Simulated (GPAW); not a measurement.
# Electronic dielectric constant and refractive index of KMgF₃, scaled from KZnF₃ by the rules of Moss and Penn

KMgF₃ is a cubic perovskite with a wide gap, of interest for ultraviolet optics. Anyone choosing such a fluoride wants its refractive index early, and a related crystal whose index is known offers a short way to it. Here the related crystal is KZnF₃, with the same structure and nearly the same cell. We ask which scaling rule carries its dielectric constant ε over to KMgF₃. Only the electrons respond, so n² = ε holds for light well below the gap and well above the lattice vibrations.

## Moss's rule

An electron bound to a unit charge in a medium of dielectric constant ε, confined to a radius r, has the energy

E(r) = ħ²/(2m₀r²) − e²/(4πε₀εr)

Setting dE/dr = 0 gives r = (ħ²/m₀)(4πε₀ε/e²), and hence

E = −(m₀/2ħ²)(e²/4πε₀ε)² ∝ 1/ε²

Moss's rule assumes that the gap scales as this binding energy does. This is an analogy, not a derivation of the gap. It gives

ε²E_g = n⁴E_g = K

## Penn's formula

A static field F along x lowers the energy of an electron, in second order, by

½αF² = e²F² Σⱼ |xⱼ₀|²/Eⱼ₀

where Eⱼ₀ is the energy of the transition from state 0 to state j. With the oscillator strengths fⱼ = 2m₀Eⱼ₀|xⱼ₀|²/ħ², the polarizability is

α = (e²ħ²/m₀) Σⱼ fⱼ/Eⱼ₀²

The commutator [x,[H,x]] equals ħ²/m₀. Its expectation value in state 0 is 2 Σⱼ Eⱼ₀|xⱼ₀|², so Σⱼ fⱼ = 1. We now replace all transition energies by one average gap E_P, which makes the sum 1/E_P². We also take the field on each electron to be the macroscopic one; local-field effects are thereby absorbed in E_P. With z/V electrons per unit volume,

ε − 1 = (z/V)α/ε₀ = (ħω_p/E_P)²

(ħω_p)² = 8π (z/V)(e²/4πε₀)(ħ²/2m₀)

A rule for E_P is still needed, and we try two.

**Constant excess.** The average gap lies above the direct gap by a fixed amount, E_P = E_g + B.

**Bond length.** Free-electron energies ħ²k²/2m₀ with k ∝ 1/d, and Harrison's hopping energies, scale as d⁻². With d ∝ V^(1/3), E_P² ∝ V^(−4/3), while ω_p² ∝ V⁻¹. Therefore

ε − 1 ∝ V^(1/3)

## The numbers

The cells are measured ones, and the starting structures came from the Crystallography Open Database. Index 1 denotes KZnF₃ and index 2 KMgF₃.

| quantity | symbol | value | unit | origin |
| --- | --- | --- | --- | --- |
| electronic dielectric constant of KZnF₃ (RPA with local fields, mean) | ε_1 | 2.312 | – | computed [1] |
| least direct gap of KZnF₃ on the mesh | E_1 | 5.389 | eV | computed [2] |
| volume per atom of KZnF₃ | V_1 | 13.29 | Å³ | from the cell |
| least direct gap of this crystal on the mesh | E_2 | 7.291 | eV | computed [2] |
| volume per atom of this crystal | V_2 | 12.67 | Å³ | from the cell |
| origin of the cells: reference; this crystal | cells | measured (diffraction); measured (diffraction) | – | structures |
| valence electrons per atom, both crystals | z | 4.8 | – | counted from the periodic table |

[1] Computed: GPAW 26.7.0, DFT, LDA, plane-wave PAW (GPAW data sets), scalar-relativistic, linear-response TDDFT, optical limit.

[2] Computed: GPAW 26.7.0, DFT, LDA, plane-wave PAW (GPAW data sets), scalar-relativistic, bands on a dense mesh at fixed density.

Constants: ħ^2/2m_0 = 3.81 eV Å²; e^2/4πε_0 = 14.4 eV Å.

The Moss constant follows from KZnF₃:

K = ε₁²E₁ = 2.312² × 5.389 eV = 28.81 eV

For KMgF₃ it gives

ε_M = √(K/E₂) = √(28.81/7.291) = 1.988

For Penn's formula we first need the plasma energy of KZnF₃. With 8πz = 120.6 and 8πz/V₁ = 9.077 Å⁻³,

ħω_p,1 = √(9.077 Å⁻³ × 14.4 eV Å × 3.81 eV Å²) = 22.32 eV

The average gap and its excess over the direct gap are

E_P,1 = ħω_p,1/√(ε₁ − 1) = 22.32 eV/√(2.312 − 1) = 19.49 eV

B = E_P,1 − E₁ = 19.49 eV − 5.389 eV = 14.10 eV

For KMgF₃, 8πz/V₂ = 9.521 Å⁻³, so

ħω_p,2 = √(9.521 Å⁻³ × 14.4 eV Å × 3.81 eV Å²) = 22.86 eV

ε_P = 1 + [22.86/(7.291 + 14.10)]² = 2.142

n = √ε_P = √2.142 = 1.464

The bond-length rule needs only the volumes, with V₂/V₁ = 0.9533 and cube root 0.9842:

ε_d = 1 + (ε₁ − 1)(V₂/V₁)^(1/3) = 1 + 1.312 × 0.9842 = 2.291

| quantity | this estimate | held against | unit | estimate less reference |
| --- | --- | --- | --- | --- |
| Moss's rule, against the calculation on this crystal (RPA with local fields) | 1.988 | 2.016 (a) | – | −0.028 (−1.4 %) |
| Penn, constant excess, against the calculation on this crystal (RPA with local fields) | 2.142 | 2.016 (a) | – | +0.13 (+6.2 %) |
| Penn, bond-length scaling, against the calculation on this crystal (RPA with local fields) | 2.291 | 2.016 (a) | – | +0.275 (+13.6 %) |

(a) Full calculation, as in [1].

## What the comparison shows

The reference is a computed value, from linear response in the random-phase approximation on LDA bands, with local fields. It is not a measurement.

Since every rule starts from KZnF₃, the fair test is the change between the crystals. The full calculation lowers ε by about 0.30. Moss's rule lowers it by about 0.32, the constant excess by about 0.17, and the bond-length rule by only about 0.02. The last is hardly better than copying the value of KZnF₃. In the refractive index the relative errors are about half those in ε: below 1 % for Moss, about 3 % for the constant excess and about 7 % for the bond length.

The bond-length rule fails because the two cells are nearly equal in size while the chemistry differs. Replacing Zn by Mg makes the crystal more ionic and widens the average gap at almost fixed d, which this rule cannot see.

The constant excess registers the wider direct gap but still gives too large an ε. To meet the reference, B would have to be larger in KMgF₃ by a little over 1 eV. One cause has the right sign: Zn has a filled 3d shell that z leaves out, so its response is absorbed as a lower E_P,1 and wrongly passed on to KMgF₃. The shell would account for the whole miss if roughly an eighth of ε₁ − 1 came from it. That size is a conjecture. The average gap may also simply rise more than the direct gap, which is one point of the zone.

Moss's rule comes closest, but its agreement depends on the choice of the direct gap. In both crystals the smallest gap on the mesh is indirect, roughly 3.6 eV in KZnF₃ and 7.0 eV in KMgF₃; with those gaps the rule would give an ε of only about 1.7, well below the reference. The agreement also depends on the LDA gaps. LDA commonly puts the gaps of wide-gap fluorides too low by several eV. Adding the same 4 eV to both gaps, with ε₁ held fixed, would raise ε_M by about 0.1, several times the present miss. Nor is K universal: the value usual for semiconductors, roughly 100 eV, would nearly double the prediction. The rule also diverges as the gap closes and gives ε < 1 once E_g exceeds K.

## The limiting input

For Moss's rule the limiting input is the ratio of the direct gaps:

ε_M = ε₁(E₁/E₂)^(1/2)

A common factor in the gaps cancels, but an error in one alone does not. Raising E₁ by 1 eV raises ε_M by nearly 0.2. The comparison here cannot tell whether LDA errs equally in the two crystals.

For the constant excess, E_P,2 = E_P,1 + (E₂ − E₁), so an equal shift of both gaps cancels exactly. The limit is the assumption that B is the same in both crystals: each additional 1 eV in B for KMgF₃ lowers ε_P by about 0.1.

For these computed data, then, Moss's rule gives the best index, n = √ε_M ≈ 1.4, and the constant excess is less accurate but less sensitive to the level of the gaps. Neither constant should be combined with measured gaps; it would have to be fixed anew on measured data for KZnF₃.

Wall times in the study that this comes from, which may hold more runs than are used here (GPAW, LDA, 5 atoms, cutoff 500 eV), all on 1 thread of Arm Neoverse V2, shared host:

| run | formula | k-mesh | local-field cutoff | wall time |
| --- | --- | --- | --- | --- |
| SCF | KMgF3 | 6×6×6 | – | 12 s |
| states at fixed density | KMgF3 | 8×8×8 | – | 52 s |
| dielectric function | KMgF3 | 8×8×8 | 50 eV | 10 s |
| SCF | KZnF3 | 6×6×6 | – | 14 s |
| states at fixed density | KZnF3 | 8×8×8 | – | 59 s |
| dielectric function | KZnF3 | 8×8×8 | 50 eV | 9.9 s |

Each time is that of one step. Some steps read the files of earlier runs, which need not all be listed here.
